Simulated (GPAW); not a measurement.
**Cost against accuracy in the optics of BaF2 (Frankdicksonite)**

Settings are changed, step by step, from a base run on BaF2 (Frankdicksonite).

Calculated with GPAW 26.7.0; DFT, PBE, plane-wave PAW (GPAW data sets), scalar-relativistic, RPA, optical limit.

**1. Starting point**

Symmetry: Fm-3m, No. 225, cubic system. The conventional cell has a = 6.200 Å, b = 6.200 Å, c = 6.200 Å, α = 90.00°, β = 90.00°, γ = 90.00°. Nearest to Ba lie 8 F at 2.68 Å. F has 4 Ba at 2.68 Å nearest. Farther neighbours and most contacts between anions are not listed.

As a file:

```
Ba F
1.0
     0.00000    3.10005    3.10005
     3.10005    0.00000    3.10005
     3.10005    3.10005    0.00000
Ba F
1 2
Direct
  0.00000 0.00000 0.00000
  0.75000 0.75000 0.75000
  0.25000 0.25000 0.25000
```

**2. Ground state**

First the ground state: is it a metal or has it a gap?

This step: DFT, PBE, plane-wave PAW (GPAW data sets), scalar-relativistic, ground state (GPAW 26.7.0).

gs.py

```python
from ase import Atoms
from ase.dft.bandgap import bandgap
from gpaw import GPAW, PW, FermiDirac

atoms = Atoms(['Ba', 'F', 'F'],
              cell=[[0.000000000000, 3.100050000000, 3.100050000000],
                    [3.100050000000, 0.000000000000, 3.100050000000],
                    [3.100050000000, 3.100050000000, 0.000000000000]],
              scaled_positions=[[0.000000000000, 0.000000000000, 0.000000000000],
                                [0.750000000000, 0.750000000000, 0.750000000000],
                                [0.250000000000, 0.250000000000, 0.250000000000]],
              pbc=[True, True, True])
atoms.calc = GPAW(mode=PW(500), xc='PBE', kpts={'size': (6, 6, 6), 'gamma': True},
                  occupations=FermiDirac(0.05), maxiter=150, txt='gs.txt')
print('energy (eV)', atoms.get_potential_energy())
print('Fermi level (eV)', atoms.calc.get_fermi_level())
print('valence electrons', atoms.calc.get_number_of_electrons())
print('gap (eV)', bandgap(atoms.calc, output=None)[0])
print('direct gap (eV)', bandgap(atoms.calc, direct=True, output=None)[0])
atoms.calc.write('gs.gpw')
```

The run is started by

```
$ OMP_NUM_THREADS=1 python gs.py
```

Numbers of over 12 decimals in the logs are rounded to 6 here.

The program printed:

```text
__  _  _
 | _ |_)|_||  |
 |__||  | ||/\| - 26.7.0

Versions:
  Python: 3.12.14
  ASE:    3.29.0
  Numpy:  2.5.5
  Scipy:  1.18.1
  Libxc:  7.0.0

Input parameters:
  mode=PW(ecut=500.0),
  kpts=MonkhorstPack(size=(6, 6, 6), gamma=True),
  maxiter=150,
  occupations=Occupations(name='fermi-dirac', width=0.05, fixmagmom=False),
  xc=XC(name='PBE')

Diagonalizing LCAO Hamiltonian
Converting LCAO to pw mode

[...]
|         11 |         1.765 |     2.000 |
|         12 |         8.626 |     0.000 |

Gap: 6.796 eV
Transition (v -> c):
  (s=0, k=3, n=11, [0.33, 0.17, 0.17]) -> (s=0, k=0, n=12, [0.00, 0.00, 0.00])
Direct/indirect transitions are different
Direct gap: 6.861 eV
Transition at: (s=0, k=0, n=11, [0.00, 0.00, 0.00])

--- standard output ---
energy (eV) -16.796825
Fermi level (eV) 4.035568
valence electrons 24.0
gap (eV) 6.795843
direct gap (eV) 6.860908
[key lines of the parts left out:]
Converged in 9 steps
Free energy:     -16.796825
dipole moment: (-37.506998, -37.506998, -37.506998)  # |e|*Ang
```

Elapsed: 8 s, on 1 thread of Arm Neoverse V1, shared host; peak memory 0.14 GiB.

Numbers from this step:

* energy: -16.80 eV
* Fermi energy: 4.036 eV
* gap on the k-mesh: 6.796 eV
* direct gap on the mesh: 6.861 eV
* electrons: 24

There is a gap, 6.80 eV on this mesh (points off the mesh can give less), so no carriers' term is needed.

**3. Bands for the response**

At the fixed density, many empty bands are solved on the mesh of the response, since the spectrum sums over them.

This step: DFT, PBE, plane-wave PAW (GPAW data sets), scalar-relativistic, bands at fixed density (GPAW 26.7.0).

nscf.py

```python
from ase.dft.bandgap import bandgap
from gpaw import GPAW, FermiDirac

calc = GPAW('gs.gpw').fixed_density(kpts={'size': (9, 9, 9), 'gamma': True}, nbands=48, convergence={'bands': 42},
                                    occupations=FermiDirac(0.001), txt='nscf.txt')
print('gap (eV)', bandgap(calc, output=None)[0])
print('direct gap (eV)', bandgap(calc, direct=True, output=None)[0])
print('top band over the Fermi level (eV)', min(calc.get_eigenvalues(kpt=k)[41] for k in range(len(calc.get_ibz_k_points()))) - calc.get_fermi_level())
calc.write('full.gpw', mode='all')
```

The run is started by

```
$ OMP_NUM_THREADS=1 python nscf.py
```

The program printed:

```text
Diagonalizing LCAO Hamiltonian
Converting LCAO to pw mode
convergence criteria:
- Maximum integral of absolute [eigenst]ate change: 4e-08 eV^2 / valence electron
maximum number of iterations: 150

SCF iterations
|iter     |      energy | eigst |  dens |
|iter:   1||             | +3.57 |       |
|iter:   2||             | +2.28 |       |
|iter:   3||             | +1.33 |       |
[...]
|iter:  12||             | -6.74 |       |
|iter:  13||             | -7.28 |       |
|iter:  14||             | -7.89c|       |
SCF steps: 14
  __  _  _
 | _ |_)|_||  |
 |__||  | ||/\| - 26.7.0

Versions:
  Python: 3.12.14
  ASE:    3.29.0
  Numpy:  2.5.5
  Scipy:  1.18.1
  Libxc:  7.0.0

Input parameters:
  mode=PW(ecut=500.0),
  convergence={'bands': 42},
  gpts=array([24, 24, 24]),
  kpts=MonkhorstPack(size=(9, 9, 9), gamma=True),
  maxiter=150,
  nbands=48,
  occupations=Occupations(name='fermi-dirac', width=0.001, fixmagmom=False),
  parallel={},
  xc=XC(name='PBE')

--- standard output ---
gap (eV) 6.779337
direct gap (eV) 6.860908
top band over the Fermi level (eV) 32.442628
```

Wall time 67 s (1 thread); peak memory 0.2 GiB.

This step gave:

| Item | Value |
| --- | --- |
| gap on the k-mesh | 6.779 eV |

**4. Dielectric function, RPA**

Local fields let the induced charge screen the field inside the cell, which as a rule lowers ε, most along directions where the density is uneven.

This step: DFT, PBE, plane-wave PAW (GPAW data sets), scalar-relativistic, RPA, optical limit (GPAW 26.7.0).

df.py

```python
from gpaw.response.df import DielectricFunction

df = DielectricFunction('full.gpw', frequencies={'type': 'nonlinear', 'domega0': 0.03, 'omega2': 8},
                        ecut=60,
                        eta=0.1,
                        nbands=42,
                        txt='df.txt')
for direction in ['x']:
    df.get_dielectric_function(xc='RPA', direction=direction, filename=f'df_{direction}.csv')
```

The run is started by

```
$ OMP_NUM_THREADS=1 python df.py
```

The program printed:

```text
Using integrator: PointIntegrator
NonLinearFrequencyDescriptor(from 0.000 to 60.499 eV, 489 points)
Nonperiodic BCs:  [False False False]
Using integrator: PointIntegrator
NonLinearFrequencyDescriptor(from 0.000 to 60.499 eV, 489 points)
Nonperiodic BCs:  [False False False]

Calculating chi0 body with:
    Ground state adapter containing:
    Number of spins: 1
    Number of kpoints: 729
    Number of irreducible kpoints: 35
    Number of completely occupied states: 12
    Number of partially occupied states: 12

    Linear response parametrization:
    q_c: [0.0, 0.0, 0.0]
[...]
Calculating chi0 optical extensions with:
    Ground state adapter containing:
    Number of spins: 1
    Number of kpoints: 729
    Number of irreducible kpoints: 35
    Number of completely occupied states: 12
    Number of partially occupied states: 12

    Linear response parametrization:
    Number of frequency points: 489
    Planewave cutoff: 60.0
    Number of bands: 42
    Number of planewaves: 59
    Broadening (eta): 0.1
Integrating chi0 head and wings.

Symmetries of q_c:
    Direct symmetries (Uq -> q): 48
    Indirect symmetries (TUq -> q): 0
In total 48 allowed symmetries.

35 groups of equivalent kpoints. 95.198903% reduction.

Integral kind: spectral function wings
```

Run time: 12 s. Hardware: 1 thread; peak memory 0.3 GiB.

This step gave:

* electronic dielectric constant ε∞, mean over x, y and z (by symmetry where fewer were run): 2.244
* main peak of Im epsilon, first axis: 9.640 eV
* centre of weight of the strongest loss peak in the window: 12.86 eV

The Im ε, E ∥ x has structure finer than the step of the table below, so its rows give means over 1 eV, whole bins alone (the curve runs from 0 to 21.9 eV). Peaks (eV: height): 9.6: 3.97, 11.9: 2.64, 14.2: 1.01, 19.1: 1.93, 21.6: 2.06.

Values under the direct gap are tails of Lorentzian lines. Im ε, E ∥ x against photon energy; means over each step:

photon energy (eV), Im ε, E ∥ x and a bar:
```
        1       0.00 
        2       0.00 
        3       0.01 
        4       0.01 
        5       0.02 
        6       0.03 
        7       0.21 ##
        8       0.78 #######
        9       1.71 ###############
       10       3.44 ##############################
       11       2.10 ##################
       12       1.97 #################
       13       0.65 ######
       14       0.69 ######
       15       0.71 ######
       16       0.64 ######
       17       0.62 #####
       18       1.12 ##########
       19       1.40 ############
       20       0.91 ########
       21       1.46 #############
```

**5. ALDA kernel**

ALDA on top of RPA lets exchange and correlation respond too.

This step: DFT, PBE, plane-wave PAW (GPAW data sets), scalar-relativistic, linear-response TDDFT with the ALDA kernel, optical limit (GPAW 26.7.0).

Changes to df.py since step 4:

```diff
@@ -8,2 +8,2 @@
 for direction in ['x']:
-    df.get_dielectric_function(xc='RPA', direction=direction, filename=f'df_{direction}.csv')
+    df.get_dielectric_function(xc='ALDA', direction=direction, filename=f'df_{direction}.csv')
```

The run is started by

```
$ OMP_NUM_THREADS=1 python df.py
```

The program printed:

```text
Using integrator: PointIntegrator
NonLinearFrequencyDescriptor(from 0.000 to 60.499 eV, 489 points)
Nonperiodic BCs:  [False False False]
Using integrator: PointIntegrator
NonLinearFrequencyDescriptor(from 0.000 to 60.499 eV, 489 points)
Nonperiodic BCs:  [False False False]

Calculating chi0 body with:
    Ground state adapter containing:
    Number of spins: 1
    Number of kpoints: 729
    Number of irreducible kpoints: 35
    Number of completely occupied states: 12
    Number of partially occupied states: 12

    Linear response parametrization:
    q_c: [0.0, 0.0, 0.0]
[...]
Calculating chi0 optical extensions with:
    Ground state adapter containing:
    Number of spins: 1
    Number of kpoints: 729
    Number of irreducible kpoints: 35
    Number of completely occupied states: 12
    Number of partially occupied states: 12

    Linear response parametrization:
    Number of frequency points: 489
    Planewave cutoff: 60.0
    Number of bands: 42
    Number of planewaves: 59
    Broadening (eta): 0.1
Integrating chi0 head and wings.

Symmetries of q_c:
    Direct symmetries (Uq -> q): 48
    Indirect symmetries (TUq -> q): 0
In total 48 allowed symmetries.

35 groups of equivalent kpoints. 95.198903% reduction.

Integral kind: spectral function wings
```

It took 14 s on 1 thread; peak memory 0.86 GiB.

Read-outs, printed or worked out from the files:

| Property | Result |
| --- | --- |
| electronic dielectric constant ε∞, mean over x, y and z (by symmetry where fewer were run) | 2.299 |
| main peak of Im epsilon, first axis | 9.633 eV |
| centre of weight of the strongest loss peak in the window | 12.78 eV |

The Im ε has structure finer than the step of the table below, so its rows give means over 0.5 eV, whole bins alone (the curve runs from 0 to 21.9 eV). Peaks (eV: height): base run 9.62: 3.97, 11.87: 2.64, 14.22: 1.01, 19.09: 1.93, 21.62: 2.06; ALDA kernel 9.62: 4.19, 11.87: 2.58, 18.74: 1.75, 21.08: 2.95.

The runs together. The Im ε by photon energy; means over each step:

```
photon energy (eV)  base run  ALDA kernel
               0.5    8.4e-4       8.9e-4
               1.0   0.00170      0.00180
               1.5   0.00261      0.00277
               2.0   0.00361      0.00382
               2.5   0.00473      0.00501
               3.0   0.00603      0.00639
               3.5   0.00758      0.00804
               4.0   0.00951       0.0101
               4.5    0.0120       0.0128
               5.0    0.0154       0.0164
               5.5    0.0204       0.0219
               6.0    0.0289       0.0311
               6.5    0.0513       0.0557
               7.0     0.220        0.242
               7.5     0.445        0.506
               8.0     0.791        0.905
               8.5     0.998         1.12
               9.0      1.60         1.74
               9.5      3.21         3.42
              10.0      3.36         3.44
              10.5      3.06         3.08
              11.0      2.04         2.03
              11.5      1.63         1.66
              12.0      2.27         2.20
              12.5      1.34         1.26
              13.0     0.574        0.539
              13.5     0.353        0.348
              14.0     0.702        0.721
              14.5     0.883        0.908
              15.0     0.709        0.772
              15.5     0.616        0.781
              16.0     0.652        0.845
              16.5     0.585        0.653
              17.0     0.571        0.703
              17.5     0.964         1.18
              18.0      1.12         1.41
              18.5      1.19         1.53
              19.0      1.65         1.47
              19.5     0.987        0.952
              20.0     0.884         1.04
              20.5     0.963         1.37
              21.0      1.47         2.41
              21.5      1.95         2.44
```

ε∞ goes from 2.24 to 2.30, the main peak hardly moves (9.640 to 9.633 eV) and the centre of weight of the strongest loss peak goes from 12.9 to 12.8 eV, at about the same cost with the bands' step included (this step alone took 14 s, against 12 s).

**6. Outcome**

- electronic dielectric constant ε∞, mean over x, y and z (by symmetry where fewer were run) (RPA): 2.24
- main peak of Im epsilon, first axis: 9.64 eV
- centre of weight of the strongest loss peak in the window, first axis: 12.9 eV

In words: ε∞ moves in “ALDA kernel” (+2 %). On the mesh the gap is 6.78 eV and the least direct gap 6.86 eV, so on this mesh the band edges lie at different points. In the base spectrum excitons and phonon-assisted transitions are missing; PBE gaps are as a rule too small, which pulls the onset down and ε∞ up. Spin-orbit coupling is left out although heavy atoms are present. The sum runs over mesh points, so small or evenly spaced maxima can still be ripples of the mesh. In this version of GPAW the matrix elements of the optical limit are incomplete, which can lower ε − 1 by up to a tenth where first-row anions or d states rule, and shift it by more in d metals.

[Machine, clock and banner lines and Python warnings are left out of the logs.]

[Logs are printed without paths, hosts, clocks, repeated set-up lines and the standing remarks that a program may print on its own settings, such as how far it seeks lower states.]

[Hosts, paths, dates, database ids (printed as entryN), source tags and the programs' standing remarks are cut or masked in the printed files.]
